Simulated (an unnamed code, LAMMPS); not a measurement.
**Convergence of a linear-scaling basis for amorphous Zn22Hg13S35 (70 atoms)**

Aim: test how closely localised support functions follow the reference on amorphous Zn22Hg13S35 (70 atoms), and at what cost. A setting counts as converged where the r.m.s. difference of forces stays under 1 % of the r.m.s. force.

Main program and level: unnamed code; Kohn-Sham DFT, PBE, PAW (set soft_2, large core), plane waves.

Report form: the programs' logs are mostly left out.

### 1. Set-up

The cell holds 70 atoms: 22 Zn, 13 Hg and 35 S. Cell: a = 11.581 Å, b = 11.581 Å, c = 11.581 Å, α = 90.0°, β = 90.0°, γ = 90.0°. 70 atoms (22 Zn, 13 Hg, 35 S) placed at random at 5.53 g/cm³, melted at 2500 K for 10 ps at fixed volume with the Stillinger-Weber II-VI potential (Zhou et al., Phys. Rev. B 88, 085309 (2013)). Quenched from 2500 K to 500 K at 100 K/ps and fixed volume, held 5 ps.

Before any run, some limits are plain. The quench rate of 100 K/ps is orders of magnitude faster than experiment, which tends to freeze in extra defects. The network of bonds at the start is that of the classical potential that made the cell, and needn't be the one that DFT or experiment would give. Sampling is at Γ alone, for a cell whose shortest periodic width is 12 Å. The levels lack spin–orbit coupling, which is large for the heavy elements here.

### 2. Making the structure

A classical potential makes the cell, at a small fraction of what the same run would cost in DFT.

This step: classical MD, Stillinger-Weber II-VI potential (Zhou et al., Phys. Rev. B 88, 085309 (2013)) (LAMMPS 22 Jul 2025 - Update 4).

The input, in.lmp:

```
# melt-quench of Zn22Hg13S35
units metal
atom_style atomic
boundary p p p
region box block 0 11.5811 0 11.5811 0 11.5811
create_box 3 box
mass 1 65.3800   # Zn
mass 2 200.5920   # Hg
mass 3 32.0600   # S
create_atoms 1 random 22 407019 NULL overlap 2.02 maxtry 2000
create_atoms 2 random 13 407026 NULL overlap 2.02 maxtry 2000
create_atoms 3 random 35 407033 NULL overlap 2.02 maxtry 2000
pair_style sw
pair_coeff * * CdTeZnSeHgS0.sw Zn Hg S
neigh_modify delay 0 every 1 check yes
thermo_style custom step time temp pe press density
thermo_modify norm yes
timestep 0.001
thermo 100
min_style cg
minimize 1e-4 1e-4 200 2000
reset_timestep 0
velocity all create 2500 407020 mom yes dist gaussian
fix lim all nve/limit 0.05
fix lan all langevin 2500 2500 0.1 407021 zero yes
thermo 500
run 1000 post no
unfix lim
unfix lan
thermo 1666
fix md all nvt temp 2500 2500 0.1
run 10000 post no
unfix md
thermo 2000
fix md all nvt temp 2500 500 0.1
run 20000 post no
unfix md
thermo 2500
fix md all nvt temp 500 500 0.1
run 5000 post no
unfix md
write_dump all custom glass.dump id type xs ys zs modify sort id
```

Started as:

```bash
$ lmp -in in.lmp -log none -nocite
```

### 3. Plane-wave single point

This run is the reference for what follows, at a cutoff of 420 eV.

The input, input.yaml:

```yaml
crystal:
  lattice:
    - [11.5811, 0.0, 0.0]
    - [0.0, 11.5811, 0.0]
    - [0.0, 0.0, 11.5811]
  atoms:
    - { symbol: Zn, position: [0.62825, 0.51948, 0.93703] }
    - { symbol: Zn, position: [0.28334, 0.8243, 0.47057] }
    - { symbol: Zn, position: [0.15311, 0.1538, 0.55861] }
    - { symbol: Zn, position: [0.49994, 0.72821, 0.75256] }
    - { symbol: Zn, position: [0.06067, 0.98942, 0.27382] }
    - { symbol: Zn, position: [0.96133, 0.003, 0.99701] }
    - { symbol: Zn, position: [0.50498, 0.42305, 0.23254] }
    - { symbol: Zn, position: [0.99081, 0.49992, 0.97823] }
[... 58 atom lines left out ...]
    - { symbol: S, position: [0.03023, 0.84264, 0.87888] }
    - { symbol: S, position: [0.47752, 0.72386, 0.95049] }
    - { symbol: S, position: [0.70448, 0.80184, 0.66792] }
    - { symbol: S, position: [0.62501, 0.58661, 0.14999] }
kpoints:
  mp_grid: { grid: [1, 1, 1] }
hamiltonian:
  xc: pbe
  pseudopotentials: { kind: paw, core: large }
scf:
  occupations: { method: fermi_dirac, width: 0.025 }
output:
  forces: true
  stress: true
  populations: true
  dos:
    method: { smearing: { sigma: 0.08 } }
    de: 0.1
    projected: { site_lists: { Hg: [Hg], S: [S], Zn: [Zn] } }
  eigenvalues: true
  write_density: true
  write_potential: true
  volumetric_format: npy
```

Started as:

```bash
$ dft run input.yaml --threads 4 --pin off --max-ram 8192MiB --backend cpu --events-out ev --progress --plain --runs-dir out
```

Elapsed: 62 s, on 4 threads of Arm Neoverse N1, shared host; peak memory 2 GiB.

The program notes that potentials were chosen by core size.

Read from the output:

```yaml
free_energy: -247716.5415 eV
free_energy_per_atom: -3538.8077 eV/atom
scf_cycles: 15
pressure: -1.856 GPa
r_m_s_force_component: 0.4931 eV/Å
longest_force: 1.668 eV/Å
fermi_energy: 6.538 eV
levels_partly_filled_by_over_2_per_cent: 2
spilling_of_the_projection: 0.01077
```

The r.m.s. force component of 0.49 eV/Å sets the scale for the differences below.

### 4. Support functions low

With localised support functions most steps grow linearly with size, though the diagonalisation grows faster unless the density matrix is cut; this run measures error and cost at this size.

This step: Kohn-Sham DFT, PBE, PAW (set soft_2, large core), localised support functions (low) (unnamed code).

input.yaml, the sections that differ from step 3:

```yaml
scf:
  occupations: { method: fermi_dirac, width: 0.025 }
  eigensolver: { kind: { support_functions: { accuracy: low } } }
  max_iter: 150
output:
  forces: true
  eigenvalues: true
# crystal, kpoints, hamiltonian: as in step 3
```

Wall time 4.1 min (4 threads); peak memory 3.1 GiB; 15 min of CPU time.

The program notes that the band table was not solved further than the SCF left it and it switched symmetry off.

Keys that differ from the reference: support_functions.accuracy = "low" and scf.max_iter = 150.

Forces differ from the reference by 0.65 meV/Å r.m.s., 0.13 % of their size, well within a tolerance of 1 %; the energy by -1.5 meV/atom. It took 4.1 min and 15 cycles; the reference's time can't be set against it, since the two runs asked for unlike analyses.

### 5. Support functions medium

This step: Kohn-Sham DFT, PBE, PAW (set soft_2, large core), localised support functions (medium) (unnamed code).

input.yaml, the sections that differ from step 4:

```yaml
scf:
  occupations: { method: fermi_dirac, width: 0.025 }
  eigensolver: { kind: { support_functions: { accuracy: medium } } }
  max_iter: 150
# crystal, kpoints, hamiltonian, output: as in step 4
```

It took 4.4 min on 4 threads; peak memory 3.1 GiB; 16 min of CPU time.

Keys that differ from the reference: support_functions.accuracy = "medium" and scf.max_iter = 150.

Forces differ from the reference by 0.63 meV/Å r.m.s., 0.13 % of their size, well within a tolerance of 1 %; the energy by -1.5 meV/atom. It took 4.4 min and 19 cycles; the reference's time can't be set against it, since the two runs asked for unlike analyses.

### 6. Support functions medium, radius 3.55 Å

The radius confines each support function; a larger one gives more freedom and more work per atom.

input.yaml, the sections that differ from step 5:

```yaml
scf:
  occupations: { method: fermi_dirac, width: 0.025 }
  eigensolver: { kind: { support_functions: { accuracy: medium, radius: 3.55 } } }
  max_iter: 150
# crystal, kpoints, hamiltonian, output: as in step 5
```

The job ended after 4.1 s (4 threads; peak memory 0.35 GiB).

The program refuses radii under 3.98 Å for these atoms at this level.

### 7. All settings compared

Differences are against the plane-wave reference (Kohn-Sham DFT, PBE, PAW (set soft_2, large core), plane waves), whose r.m.s. force component is 0.493 eV/Å. Energies are set beside the reference only for runs with its functional, potentials and electron count. Times are for 4 threads of Arm Neoverse N1, shared host. The reference's time includes the DOS, the stress and grids, which some other runs skip.

```tsv
run	Δ force, r.m.s. (meV/Å)	share of r.m.s. force (%)	Δ energy (meV/atom)	cycles	time	host memory (GiB)
reference	-	-	-	15	62 s	2.0
support functions low	0.653	0.133	-1.52	15	4.1 min	3.1
support functions medium	0.633	0.128	-1.52	19	4.4 min	3.1
```

### 8. What the reference run shows

With the settings judged, the reference run is read for its physics.

Neighbours are counted within 2.88 Å (S-Zn), 3.12 Å (S-Hg).

Length of the force by element and coordination:

```tsv
element	coordination	atoms	mean length of the force (eV/Å)	spread	least	most
Hg	all	13	0.666	0.196	0.290	1.07
Hg	1	1	0.449	0	0.449	0.449
Hg	2	2	0.511	0.221	0.290	0.731
Hg	3	3	0.721	0.138	0.550	0.888
Hg	4	6	0.724	0.190	0.484	1.07
Hg	5	1	0.674	0	0.674	0.674
S	all	35	0.911	0.394	0.128	1.67
S	2	3	0.894	0.346	0.565	1.37
S	3	10	0.969	0.396	0.128	1.58
S	4	15	0.841	0.382	0.227	1.54
S	5	7	0.987	0.409	0.468	1.67
Zn	all	22	0.644	0.232	0.223	1.23
Zn	3	1	0.589	0	0.589	0.589
Zn	4	20	0.655	0.239	0.223	1.23
Zn	5	1	0.463	0	0.463	0.463
```

Löwdin charges by element and coordination (they lack the spilled electrons, 0.097 e an atom on average):

```tsv
element	coordination	atoms	mean charge (e)	spread	least	most
Hg	all	13	0.863	0.182	0.394	1.06
Hg	1	1	0.394	0	0.394	0.394
Hg	2	2	0.722	0.0539	0.667	0.775
Hg	3	3	0.842	0.121	0.671	0.934
Hg	4	6	0.974	0.0636	0.873	1.06
Hg	5	1	1.01	0	1.01	1.01
S	all	35	-0.884	0.137	-1.06	-0.406
S	2	3	-0.554	0.106	-0.652	-0.406
S	3	10	-0.829	0.0993	-0.991	-0.665
S	4	15	-0.942	0.0502	-1.02	-0.862
S	5	7	-0.979	0.0423	-1.06	-0.931
Zn	all	22	1.20	0.0381	1.11	1.26
Zn	3	1	1.14	0	1.14	1.14
Zn	4	20	1.21	0.0372	1.11	1.26
Zn	5	1	1.20	0	1.20	1.20
```

States in the cell by windows of 1 eV, zero at the Fermi level; the larger projections on atomic orbitals stand beside the total:

```tsv
from (eV)	to (eV)	total	Zn d	S p	Hg d	Zn s
-10	-8	0.0	0.0	0.0	0.0	0.0
-8	-7	79.3	41.6	7.0	28.4	0.9
-7	-6	268.2	166.9	9.8	87.1	1.2
-6	-5	22.9	2.6	8.5	5.0	2.7
-5	-4	35.3	2.0	19.7	2.8	5.3
-4	-3	35.4	1.4	27.0	1.5	1.8
-3	-2	44.4	1.6	37.5	1.4	0.8
-2	-1	51.2	1.6	44.2	1.5	0.8
-1	0	22.4	0.4	18.4	0.4	0.5
0	1	16.8	0.1	10.3	0.2	0.9
1	2	16.8	0.1	5.9	0.1	3.2
2	3	22.9	0.1	6.0	0.1	8.0
3	4	27.5	0.0	5.1	0.1	6.7
4	5	28.7	0.0	2.3	0.0	2.4
```

The curve was stored every 0.10 eV, coarse against its broadening of 0.08 eV, so these counts are rough.

Between -14 and -10 eV lie 70 more states.

The levels nearest the highest filled one (over half full), pooled over k-points and spins:

```tsv
level less the highest filled one (eV)	occupation
-0.456	2
-0.420	2
-0.332	2
-0.162	2.00
-0.108	2.00
0	1.69
0.0856	0.302
0.170	0.012
0.246	0.001
0.395	0
0.415	0
0.667	0
```

Electrostatic potential energy in the bc plane at fractional x = 0.044, with atoms of Zn and Hg and S within 0.2 Å of it. With pseudopotentials it is smooth inside the atoms' cores, unlike the true potential.

Ten even steps from '0' (-33 eV) to '9' (11 eV), each cell a mean:
```
789999999877887423588889999888988
999999998411378655799999985224799
999999997200168988999999971110699
999999998522489999999999973002799
999999999988888899999999997667999
999999999999865689998889999999999
999999999999743468863247999999999
877899999999865578720204899888999
644689999998888899830115887434788
644689999743479999975568872000278
888889998301048998888999960000168
999999998301048874347899984000489
999999999753588840003899998777899
999999999988899841014899999999999
999999999876688875457899999999999
578999998620148898888999999999875
037888888410037999988778999998620
026898899743368999873114899898510
258999999988889889851001689999852
889999999999999889862113799999988
999999999999999999987667999999999
999999999999999999999889999999999
889999999999999878898888999999998
788999999999998534688778999999987
```
Columns run along b (11.6 Å; values clipped at the 3rd and 97th percentile), rows up along c (11.6 Å). Atoms in or near the plane, at fractional coordinates: Zn at (0.99, 0.27), Zn at (0.65, 0.22), Hg at (0.85, 0.56), S at (0.64, 0.67), S at (0.34, 0.53), S at (0.84, 0.88).

Valence density in the bc plane at fractional x = 0.044, with atoms of Zn and Hg and S within 0.2 Å of it. It is the smooth field of the valence electrons, not physical close to the nuclei.

Values in units of 1e0 e/Å³, 13 rows by 16 columns, each cell a mean:
```
0.2 0.1 0.1 0.1 0.5 0.7 0.5 0.7 1.0 0.3 0.3 0.2 0.3 0.7 0.5 0.2
0.1 0.1 0.1 0.2 0.8 1.0 0.7 0.2 0.1 0.1 0.0 0.1 0.7 0.8 0.9 0.2
0.0 0.1 0.1 0.1 0.2 0.4 0.3 0.2 0.1 0.1 0.1 0.1 0.3 0.6 0.4 0.1
0.2 0.2 0.1 0.0 0.0 0.1 0.6 0.8 0.3 0.6 0.8 0.4 0.1 0.1 0.1 0.1
0.7 0.7 0.2 0.1 0.1 0.3 0.3 0.3 0.3 0.9 0.8 0.6 0.3 1.1 0.8 0.3
0.5 0.5 0.2 0.2 0.7 0.8 0.7 0.2 0.2 0.4 0.4 0.2 1.0 3.5 2.8 0.5
0.1 0.1 0.1 0.1 0.6 0.8 0.7 0.3 3.6 3.5 0.2 0.1 0.3 1.4 1.0 0.2
0.1 0.0 0.1 0.1 0.2 0.4 0.2 0.2 3.2 3.1 0.2 0.0 0.1 0.1 0.1 0.1
1.1 0.2 0.3 0.3 0.6 6.0 1.4 0.1 0.1 0.1 0.1 0.1 0.1 0.1 0.2 1.2
6.3 0.3 0.3 0.3 0.4 2.1 0.7 0.2 0.2 0.6 6.1 1.2 0.3 0.3 0.4 7.4
0.3 0.1 0.1 0.1 0.1 0.1 0.1 0.2 0.2 0.8 9.3 1.6 0.2 0.1 0.1 0.3
0.3 0.1 0.1 0.1 0.1 0.1 0.1 0.1 0.1 0.2 0.3 0.2 0.0 0.0 0.0 0.2
0.3 0.1 0.1 0.1 0.1 0.1 0.1 0.4 0.6 0.3 0.5 0.3 0.1 0.1 0.1 0.2
```
Columns run along b (11.6 Å), rows up along c (11.6 Å). Atoms in or near the plane, at fractional coordinates: Zn at (0.99, 0.27), Zn at (0.65, 0.22), Hg at (0.85, 0.56), S at (0.64, 0.67), S at (0.34, 0.53), S at (0.84, 0.88).

Mean Löwdin charges: Hg +0.86, S -0.88, Zn +1.20 e (they miss 1.1 % of the electrons, so they add up to more than the cell's charge). Within 0.4 eV of the Fermi level the largest share is S p (77 % of the projected weight).

### 9. Distances and neighbours

These statistics describe the geometry on which the runs were made.

Density 5.53 g/cm³, 22.19 Å³ an atom.

Pair distribution functions g(r), in bins of 0.2 Å:

```tsv
r (Å)	total	S-S	S-Zn	S-Hg	Zn-Zn	Zn-Hg	Hg-Hg
2.20	0.10	0.00	0.32	0.00	0.00	0.00	0.00
2.40	2.46	0.00	7.55	0.45	0.00	0.00	0.00
2.60	1.92	0.00	3.29	4.75	0.00	0.00	0.00
2.80	0.74	0.50	0.43	2.08	0.00	0.82	0.00
3.00	0.45	0.11	0.45	0.78	0.84	0.00	1.62
3.20	0.61	1.18	0.16	0.65	0.25	0.21	2.77
3.40	0.70	0.52	0.14	0.59	1.09	2.21	1.28
3.60	1.50	2.86	0.36	1.35	0.98	1.99	2.83
3.80	1.34	1.96	0.50	0.67	2.83	2.26	1.00
4.00	1.35	1.71	0.81	0.94	2.77	1.78	0.44
4.20	1.15	1.60	0.86	1.00	1.60	1.10	0.00
4.40	1.20	1.15	1.17	1.04	1.46	1.56	0.77
4.60	1.17	1.29	1.33	0.77	0.73	1.53	1.03
4.80	0.77	0.79	0.99	0.47	0.43	1.04	0.33
5.00	0.70	0.33	1.05	0.65	0.81	0.43	1.17
5.20	0.64	0.45	0.80	0.80	0.38	0.64	0.53
5.40	0.74	0.59	0.67	1.34	0.44	0.37	1.50
5.60	0.94	0.77	1.18	1.18	0.33	0.82	0.70
```

Bonds by pair of elements; cutoffs follow the first minimum of g(r), held within bounds set by covalent radii, and pairs that aren't listed don't count as bonded:

```tsv
pair A-B	cutoff (Å)	bonds	mean length (Å)	spread (Å)	shortest (Å)	B about A	A about B
S-Zn	2.88	88	2.48	0.105	2.24	2.51	4
S-Hg	3.12	43	2.70	0.138	2.42	1.23	3.31
```

How many atoms have how many bonded neighbours:

```tsv
element	mean	1	2	3	4	5
Hg	3.31	1	2	3	6	1
S	3.74	0	3	10	15	7
Zn	4	0	0	1	20	1
```

Rings of the network by King's shortest-path rule, up to 12 atoms, one path for each pair of neighbours; H, halogens, alkali and alkaline-earth atoms are left out, and the last column divides by all other atoms, bonded or not:

```tsv
ring size (atoms)	rings	per network atom
4	13	0.186
6	77	1.1
8	52	0.743
10	6	0.086
```

First main peaks of g(r), for some of the pairs, lie near 2.5 Å (S-Zn) and 2.6 Å (S-Hg). Counting bonds as in the table, 46 % of Hg atoms have 4, 43 % of S atoms have 4 and 91 % of Zn atoms have 4 bonded neighbours. Rings of 6 atoms are the most common (52 % of those counted); sizes run from 4 to 10.

A closer look about S52, which has 5 bonded neighbours where the commonest count for S is 4: 17 atoms, nearest first, numbered in the order of the input, with positions taken from that point.

```tsv
atom	x	y	z	distance (Å)	bonds	Löwdin charge (e)	Fx	Fy	Fz (eV/Å)
S52	0.00	0.00	0.00	0.00	5	-0.96	0.05	0.59	-0.19
Zn9	-1.27	0.71	1.98	2.46	4	1.23	0.28	0.35	0.60
Zn14	0.06	1.75	-1.81	2.52	4	1.22	0.38	0.88	0.20
Hg27	2.37	-0.27	1.26	2.70	4	1.03	-0.15	0.24	0.56
Hg30	-1.47	-2.24	-0.35	2.70	3	0.67	-0.44	-0.25	0.22
Hg34	1.33	-1.60	-1.97	2.87	4	0.94	0.34	0.03	-0.50
Hg33	0.89	-3.32	1.09	3.61	2	0.78	-0.36	0.15	0.62
S63	-3.60	-0.52	-0.33	3.66	4	-0.94	-0.72	0.08	-0.43
S47	2.36	2.51	1.29	3.68	4	-0.86	0.19	1.23	0.60
S46	0.55	1.06	3.52	3.72	3	-0.99	-0.12	-0.25	0.94
S43	-1.15	3.53	-0.78	3.79	4	-0.91	0.48	-0.16	-0.29
S37	3.64	-1.52	-0.65	4.00	4	-0.87	-0.37	0.05	-0.43
Hg28	-3.46	2.04	-0.54	4.05	3	0.93	0.71	0.11	-0.08
S36	2.23	2.90	-1.92	4.13	4	-0.92	0.04	-0.80	-0.85
S57	-2.15	2.93	2.18	4.24	3	-0.99	-1.06	-0.12	-0.05
Zn7	0.46	4.11	1.25	4.32	4	1.18	-0.15	-0.72	-0.37
S40	-2.82	-0.61	3.24	4.34	4	-1.00	-0.20	-0.19	0.16
```

The column of bonds counts only the pairs S-Zn within 2.88 Å, S-Hg within 3.12 Å; other neighbours, such as metal atoms beside each other in a compound, aren't counted, and periodic images can show an atom twice.

### 10. Outcome

```json
{"free energy per atom": "-3538.8077 eV/atom", "pressure": "-1.856 GPa", "r.m.s. force component": "0.4931 eV/Å", "wall time of the 3 DFT runs": "9.5 min"}
```

What this shows: Against plane waves at 420 eV, the forces differ by 0.63 meV/Å (0.13 %) with support functions medium. At 70 atoms the fastest of the runs at a preset level, support functions low, takes roughly 3.9 times the time of plane waves (whose run also made extra analyses, so the like-for-like ratio is larger), in 15 SCF cycles against 15. Differences between support functions and plane waves include what basis error the plane-wave run still has.

Counting bands leaves a spacing of only 0.086 eV (at Γ alone), which the smearing bridges: 2 levels are partly filled by over 2 %, so a gap, if any, is small at this level. Counting bonds as in the table, 46 % of Hg atoms have 4, 43 % of S atoms have 4 and 91 % of Zn atoms have 4 bonded neighbours.

**Limits.** The force components of 0.49 eV/Å r.m.s. reflect the temperature of the frame as well as the gap between the generating potential and DFT. The pressure of -1.9 GPa is that of one thermal frame, in which the classical model's bond lengths enter as well as the volume, without the kinetic term.

[Logs are printed without paths, hosts, clocks, repeated set-up lines and the standing remarks that a program may print on its own settings, such as how far it seeks lower states.]

[Hosts, paths, dates, database ids (printed as entryN), source tags and the programs' standing remarks are cut or masked in the printed files.]
